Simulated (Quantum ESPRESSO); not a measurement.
## KMnF3: orders under biaxial strain

Aim: follow moments and order energies of KMnF3 with biaxial strain.

Program: Quantum ESPRESSO 7.5. Level of theory: LDA with U = 4 eV on Mn d (ortho-atomic projectors); plane waves with GBRV 1.5 LDA potentials, no spin-orbit coupling. Results are calculated unless marked as measured.

## Step 1: The structure

The structure is cubic, space group Pm-3m (No. 221). The conventional cell has a = 4.189 Å, b = 4.189 Å, c = 4.189 Å, α = 90.00°, β = 90.00°, γ = 90.00°. K has 12 F at 2.96 Å nearest. Nearest to Mn lie 6 F at 2.09 Å. Nearest to F lie 2 Mn at 2.09 Å and 4 K at 2.96 Å. Farther neighbours and most contacts between anions are not listed.

The cell comes from the Crystallography Open Database.

## Step 2: Biaxial 0.94, ferro +

Lengths in the Cartesian xy plane scale by the factor; z is kept. Atoms keep their fractional places. Seeded atoms are those given a starting moment.

pw.in reads:

```
&CONTROL
  calculation = 'scf'
  prefix = 'pwscf'
  outdir = './tmp'
  pseudo_dir = './pseudo'
  disk_io = 'nowf'
  tprnfor = .true.
  tstress = .true.
/
&SYSTEM
  ibrav = 0
  celldm(1) = 8
  nat = 5
  ntyp = 3
  ecutwfc = 40
  ecutrho = 280
  nbnd = 34
  occupations = 'smearing'
  smearing = 'fd'
  degauss = 0.00734986
  nspin = 2
  starting_magnetization(1) = 0
  starting_magnetization(2) = 0.3
  starting_magnetization(3) = 0
/
&ELECTRONS
  conv_thr = 1d-08
  electron_maxstep = 150
  mixing_beta = 0.3
/
ATOMIC_SPECIES
K      39.0983 k_lda_v1.4.uspp.F.UPF
Mn     54.9380 mn_lda_v1.5.uspp.F.UPF
F      18.9984 f_lda_v1.4.uspp.F.UPF
CELL_PARAMETERS alat
   0.9302039843326    0.0000000000000    0.0000000000000
   0.0000000000000    0.9302039843326    0.0000000000000
   0.0000000000000    0.0000000000000    0.9895787067368
ATOMIC_POSITIONS crystal
K       0.5000000000    0.5000000000    0.5000000000
Mn      0.0000000000    0.0000000000    0.0000000000
F       0.5000000000    0.0000000000    0.0000000000
F       0.0000000000    0.5000000000    0.0000000000
F       0.0000000000    0.0000000000    0.5000000000
K_POINTS automatic
6 6 6 0 0 0
HUBBARD {ortho-atomic}
U Mn-3d 4.0000
```

Launch:

```bash
OMP_NUM_THREADS=1 mpirun -n 2 pw.x -nk 2 -in pw.in > pw.out
```

Log:

```text
Program PWSCF v.7.5 starts

     Message from routine setup:
     using ibrav=0 with symmetry is DISCOURAGED, use correct ibrav instead

     K-points division:     npool     =       2
     Subspace diagonalization in iterative solution of the eigenvalue problem:

     bravais-lattice index     =            0
     lattice parameter (alat)  =       8.0000  a.u.
     unit-cell volume          =     438.4062 (a.u.)^3
     number of atoms/cell      =            5
     number of atomic types    =            3
     number of electrons       =        45.00
     number of Kohn-Sham states=           34
     kinetic-energy cutoff     =      40.0000  Ry
     charge density cutoff     =     280.0000  Ry
     scf convergence threshold =      1.0E-08
     mixing beta               =       0.3000
     number of iterations used =            8  plain     mixing
     Exchange-correlation=  SLA  PZ   NOGX NOGC
                           (   1   1   0   0   0   0   0)
     Hubbard projectors: ortho-atomic
     Hubbard parameters of DFT+U (Dudarev formulation) in eV:
     U(Mn-3d) =  4.0000

     Internal variables: lda_plus_u =T, lda_plus_u_kind = 0

     Internal variables: orbital_resolved =F, hub_pot_fix =F, apply_U = F

     celldm(1)=   8.000000  celldm(2)=   0.000000  celldm(3)=   0.000000
     celldm(4)=   0.000000  celldm(5)=   0.000000  celldm(6)=   0.000000

     crystal axes: (cart. coord. in units of alat)
               a(1) = (   0.930204   0.000000   0.000000 )
               a(2) = (   0.000000   0.930204   0.000000 )
               a(3) = (   0.000000   0.000000   0.989579 )

     reciprocal axes: (cart. coord. in units 2 pi/alat)
               b(1) = (  1.075033  0.000000  0.000000 )
               b(2) = (  0.000000  1.075033  0.000000 )
               b(3) = (  0.000000  0.000000  1.010531 )

     PseudoPot. # 1 for K  read from file:
     k_lda_v1.4.uspp.F.UPF
     Pseudo is Ultrasoft + core correction, Zval =  9.0

     PseudoPot. # 2 for Mn read from file:
     mn_lda_v1.5.uspp.F.UPF
     Pseudo is Ultrasoft + core correction, Zval = 15.0

     PseudoPot. # 3 for F  read from file:
     f_lda_v1.4.uspp.F.UPF
     Pseudo is Ultrasoft, Zval =  7.0

     atomic species   valence    mass     pseudopotential
     K                 9.00    39.09830     K ( 1.00)
     Mn               15.00    54.93800     Mn( 1.00)
     F                 7.00    18.99840     F ( 1.00)

     Starting magnetic structure
     atomic species   magnetization
     K               0.000
     Mn              0.300
     F               0.000

     16 Sym. Ops., with inversion, found

   Cartesian axes

     site n.     atom                  positions (alat units)
         1        K      tau(   1) = (   0.4651020   0.4651020   0.4947894  )
         2        Mn     tau(   2) = (   0.0000000   0.0000000   0.0000000  )
         3        F      tau(   3) = (   0.4651020   0.0000000   0.0000000  )
         4        F      tau(   4) = (   0.0000000   0.4651020   0.0000000  )
         5        F      tau(   5) = (   0.0000000   0.0000000   0.4947894  )

     number of k points=    40  Fermi-Dirac smearing, width (Ry)=  0.0073
                       cart. coord. in units 2pi/alat
        k(    1) = (   0.0000000   0.0000000   0.0000000), wk =   0.0046296
        k(    2) = (   0.0000000   0.0000000   0.1684218), wk =   0.0092593
        k(    3) = (   0.0000000   0.0000000   0.3368437), wk =   0.0092593
        k(    4) = (   0.0000000   0.0000000  -0.5052655), wk =   0.0046296
        k(    5) = (   0.0000000   0.1791722   0.0000000), wk =   0.0185185
        [... 35 further k-points ...]

     Dense  grid:    34607 G-vectors     FFT dimensions: (  40,  40,  45)

     Smooth grid:    14919 G-vectors     FFT dimensions: (  30,  30,  32)

     Check: negative core charge=   -0.000028
     Generating pointlists ...
     new r_m :   0.2713 (alat units)  2.1706 (a.u.) for type    1
     new r_m :   0.1919 (alat units)  1.5348 (a.u.) for type    2
     new r_m :   0.1919 (alat units)  1.5348 (a.u.) for type    3

     Initial potential from superposition of free atoms

     starting charge      43.9971, renormalised to      45.0000

     STARTING HUBBARD OCCUPATIONS:

     =================== HUBBARD OCCUPATIONS ===================
     ------------------------ ATOM    2 ------------------------
     Tr[ns(  2)] (up, down, total) =   5.00000  0.00000  5.00000
     Atomic magnetic moment for atom   2 =   5.00000
     [... lines left out ...]
     Number of occupied Hubbard levels =    5.0000

     Atomic wfc used for Hubbard projectors are orthogonalized

     Starting wfcs are   33 randomized atomic wfcs +    1 random wfcs

     Self-consistent Calculation

     iteration #  1     ecut=    40.00 Ry     beta= 0.30
     Davidson diagonalization with overlap
     ethr =  1.00E-02,  avg # of iterations =  6.5

     =================== HUBBARD OCCUPATIONS ===================
     ------------------------ ATOM    2 ------------------------
     Tr[ns(  2)] (up, down, total) =   4.94548  0.19302  5.13850
     Atomic magnetic moment for atom   2 =   4.75246
     [... lines left out ...]
     Number of occupied Hubbard levels =    5.1385

     Threshold (ethr) on eigenvalues was too large:
     Diagonalizing with lowered threshold

     Davidson diagonalization with overlap
     ethr =  7.21E-04,  avg # of iterations =  2.0

     total energy              =    -414.14764929 Ry
     estimated scf accuracy    <       0.33340840 Ry

     total magnetization       =     5.00 Bohr mag/cell
     absolute magnetization    =     5.00 Bohr mag/cell

     iteration #  2     ecut=    40.00 Ry     beta= 0.30
     Davidson diagonalization with overlap
     ethr =  7.41E-04,  avg # of iterations =  2.1

     total energy              =    -414.18619775 Ry
     estimated scf accuracy    <       0.04050839 Ry

     total magnetization       =     5.00 Bohr mag/cell
     absolute magnetization    =     5.00 Bohr mag/cell

     [... further iterations left out ...]

     iteration # 10     ecut=    40.00 Ry     beta= 0.30
     Davidson diagonalization with overlap
     ethr =  7.80E-11,  avg # of iterations =  3.8

     negative rho (up, down):  0.000E+00 6.642E-04

     total energy              =    -414.19080358 Ry
     estimated scf accuracy    <       0.00000002 Ry

     total magnetization       =     5.00 Bohr mag/cell
     absolute magnetization    =     5.00 Bohr mag/cell

     iteration # 11     ecut=    40.00 Ry     beta= 0.30
     Davidson diagonalization with overlap
     ethr =  3.96E-11,  avg # of iterations =  2.0

     negative rho (up, down):  0.000E+00 6.640E-04

     Magnetic moment per site  (integrated on atomic sphere of radius R)
     atom   1 (R=0.271)  charge=  7.5602  magn=  0.0003
     atom   2 (R=0.192)  charge= 12.0874  magn=  4.0480
     atom   3 (R=0.192)  charge=  6.4777  magn=  0.0784
     atom   4 (R=0.192)  charge=  6.4777  magn=  0.0784
     atom   5 (R=0.192)  charge=  6.4434  magn=  0.0658

     End of self-consistent calculation

     =================== HUBBARD OCCUPATIONS ===================
     ------------------------ ATOM    2 ------------------------
     Tr[ns(  2)] (up, down, total) =   4.97905  0.27221  5.25126
     Atomic magnetic moment for atom   2 =   4.70685
     [... lines left out ...]
     Number of occupied Hubbard levels =    5.2513

     [... lines left out ...]
     the Fermi energy is     9.3718 ev

!    total energy              =    -414.19080358 Ry
     estimated scf accuracy    <          1.5E-09 Ry
     smearing contrib. (-TS)   =      -0.00000035 Ry
     internal energy E=F+TS    =    -414.19080324 Ry

     The total energy is F=E-TS. E is the sum of the following terms:
     one-electron contribution =    -232.44982858 Ry
     hartree contribution      =     138.26835513 Ry
     xc contribution           =     -63.15989091 Ry
     ewald contribution        =    -256.88977137 Ry
     Hubbard energy            =       0.04033249 Ry

     total magnetization       =     5.00 Bohr mag/cell
     absolute magnetization    =     5.00 Bohr mag/cell

     convergence has been achieved in  11 iterations

     negative rho (up, down):  0.000E+00 6.640E-04

     Forces acting on atoms (cartesian axes, Ry/au):

     atom    1 type  1   force =     0.00000000    0.00000000    0.00000000
     atom    2 type  2   force =     0.00000000    0.00000000    0.00000000
     atom    3 type  3   force =     0.00000000    0.00000000    0.00000000
     atom    4 type  3   force =     0.00000000    0.00000000    0.00000000
     atom    5 type  3   force =     0.00000000    0.00000000    0.00000000

     Total force =     0.000000     Total SCF correction =     0.000000

     Computing stress (Cartesian axis) and pressure

     negative rho (up, down):  0.000E+00 6.640E-04
          total   stress  (Ry/bohr**3)                   (kbar)     P=       69.62
   0.00066908   0.00000000   0.00000000           98.42        0.00        0.00
   0.00000000   0.00066908   0.00000000            0.00       98.42        0.00
   0.00000000   0.00000000   0.00008160            0.00        0.00       12.00

=------------------------------------------------------------------------------=
   JOB DONE.
=------------------------------------------------------------------------------=
```

Run time: 56 s. Hardware: 2 MPI ranks of Arm Neoverse V1, shared host; peak memory 0.27 GiB.

Spin moment in the atom's sphere by atom:

```csv
atom,spin moment in the atom's sphere (μB)
K1,0.00
Mn2,4.05
F3,0.08
F4,0.08
F5,0.07
```

Read from the output:

```yaml
smearing_term_ts: 4.74e-6 eV
pressure: 6.962 GPa
magnetization: 5 μB
absolute_magnetization: 5.003 μB
final_state: ferromagnetic
```

## Step 3: Biaxial 0.94, antiferro q=(0,1/2,1/2) +-

The wavevector q is in fractions of the reciprocal vectors of the crystal's primitive cell, as the cells of these inputs are built from it; moments change sign between cells as cos(2π q·R).

pw.in reads:

```
&CONTROL
  calculation = 'scf'
  prefix = 'pwscf'
  outdir = './tmp'
  pseudo_dir = './pseudo'
  disk_io = 'nowf'
  tprnfor = .true.
  tstress = .true.
/
&SYSTEM
  ibrav = 0
  celldm(1) = 8
  nat = 10
  ntyp = 4
  ecutwfc = 40
  ecutrho = 280
  nbnd = 59
  occupations = 'smearing'
  smearing = 'fd'
  degauss = 0.00734986
  nspin = 2
  starting_magnetization(1) = 0
  starting_magnetization(2) = 0.3
  starting_magnetization(3) = -0.3
  starting_magnetization(4) = 0
/
&ELECTRONS
  conv_thr = 2d-08
  electron_maxstep = 150
  mixing_beta = 0.3
/
ATOMIC_SPECIES
K      39.0983 k_lda_v1.4.uspp.F.UPF
Mn1    54.9380 mn_lda_v1.5.uspp.F.UPF
Mn2    54.9380 mn_lda_v1.5.uspp.F.UPF
F      18.9984 f_lda_v1.4.uspp.F.UPF
CELL_PARAMETERS alat
   0.9302039843326    0.0000000000000    0.0000000000000
   0.0000000000000    1.8604079686653    0.0000000000000
   0.0000000000000    0.9302039843326    0.9895787067368
ATOMIC_POSITIONS crystal
K       0.5000000000    0.0000000000    0.5000000000
K       0.5000000000    0.5000000000    0.5000000000
Mn1     0.0000000000    0.0000000000    0.0000000000
Mn2     0.0000000000    0.5000000000    0.0000000000
F       0.5000000000    0.0000000000    0.0000000000
F       0.5000000000    0.5000000000    0.0000000000
F       0.0000000000    0.2500000000    0.0000000000
F       0.0000000000    0.7500000000    0.0000000000
F       0.0000000000    0.7500000000    0.5000000000
F       0.0000000000    0.2500000000    0.5000000000
K_POINTS automatic
6 3 6 0 0 0
HUBBARD {ortho-atomic}
U Mn1-3d 4.0000
U Mn2-3d 4.0000
```

Log:

```text
     [... lines left out ...]
Program PWSCF v.7.5 starts
     [... lines left out ...]
     number of atoms/cell      =           10
     [... lines left out ...]
     number of electrons       =        90.00
     number of Kohn-Sham states=           59
     kinetic-energy cutoff     =      40.0000  Ry
     charge density cutoff     =     280.0000  Ry
     scf convergence threshold =      2.0E-08
     [... lines left out ...]
      8 Sym. Ops., with inversion, found
     [... lines left out ...]
     number of k points=    32  Fermi-Dirac smearing, width (Ry)=  0.0073
     [... lines left out ...]
     iteration # 11     ecut=    40.00 Ry     beta= 0.30
     [... lines left out ...]
     Magnetic moment per site  (integrated on atomic sphere of radius R)
     atom   1 (R=0.271)  charge=  7.5601  magn= -0.0000
     atom   2 (R=0.271)  charge=  7.5601  magn=  0.0000
     atom   3 (R=0.192)  charge= 12.0905  magn=  4.0257
     atom   4 (R=0.192)  charge= 12.0905  magn= -4.0257
     atom   5 (R=0.192)  charge=  6.4779  magn=  0.0742
     atom   6 (R=0.192)  charge=  6.4779  magn= -0.0742
     atom   7 (R=0.192)  charge=  6.4771  magn=  0.0000
     atom   8 (R=0.192)  charge=  6.4771  magn=  0.0000
     atom   9 (R=0.192)  charge=  6.4415  magn=  0.0000
     atom  10 (R=0.192)  charge=  6.4415  magn=  0.0000
     [... lines left out ...]
     Tr[ns(  3)] (up, down, total) =   4.97397  0.28813  5.26210
     [... lines left out ...]
     Tr[ns(  4)] (up, down, total) =   0.28813  4.97397  5.26210
     [... lines left out ...]
     the Fermi energy is     9.1494 ev
!    total energy              =    -828.38841509 Ry
     estimated scf accuracy    <       0.00000001 Ry
     smearing contrib. (-TS)   =      -0.00000004 Ry
     [... lines left out ...]
     total magnetization       =     0.00 Bohr mag/cell
     absolute magnetization    =     9.66 Bohr mag/cell
     convergence has been achieved in  11 iterations
     [... lines left out ...]
     Total force =     0.000000     Total SCF correction =     0.000003
     [... lines left out ...]
          total   stress  (Ry/bohr**3)                   (kbar)     P=       64.31
     [... lines left out ...]
```

The job ended after 4.4 min (2 MPI ranks; peak memory 0.7 GiB; 8.8 min of CPU time).

Spin moment in the atom's sphere by atom:

```
atom  spin moment in the atom's sphere (μB)
  K1                                   0.00
  K2                                   0.00
 Mn3                                   4.03
 Mn4                                  -4.03
  F5                                   0.07
  F6                                  -0.07
  F7                                   0.00
  F8                                   0.00
  F9                                   0.00
 F10                                   0.00
```

Read from the output:

```yaml
smearing_term_ts: 4.76e-7 eV
pressure: 6.431 GPa
magnetization: 0 μB
absolute_magnetization: 9.664 μB
final_state: antiferromagnetic
```

(Continued in part 2 of 2.)

[Logs and program files are shortened in this print: banners, set-up blocks, solver, clock and traceback lines can be left out without a mark of their own.]

[Logs are printed without paths, hosts, clocks, repeated set-up lines and the standing remarks that a program may print on its own settings, such as how far it seeks lower states.]

[Hosts, paths, dates, database ids (printed as entryN), source tags and the programs' standing remarks are cut or masked in the printed files.]

[Where a cell is said to come from a database of computed structures, the database is the Materials Project.]
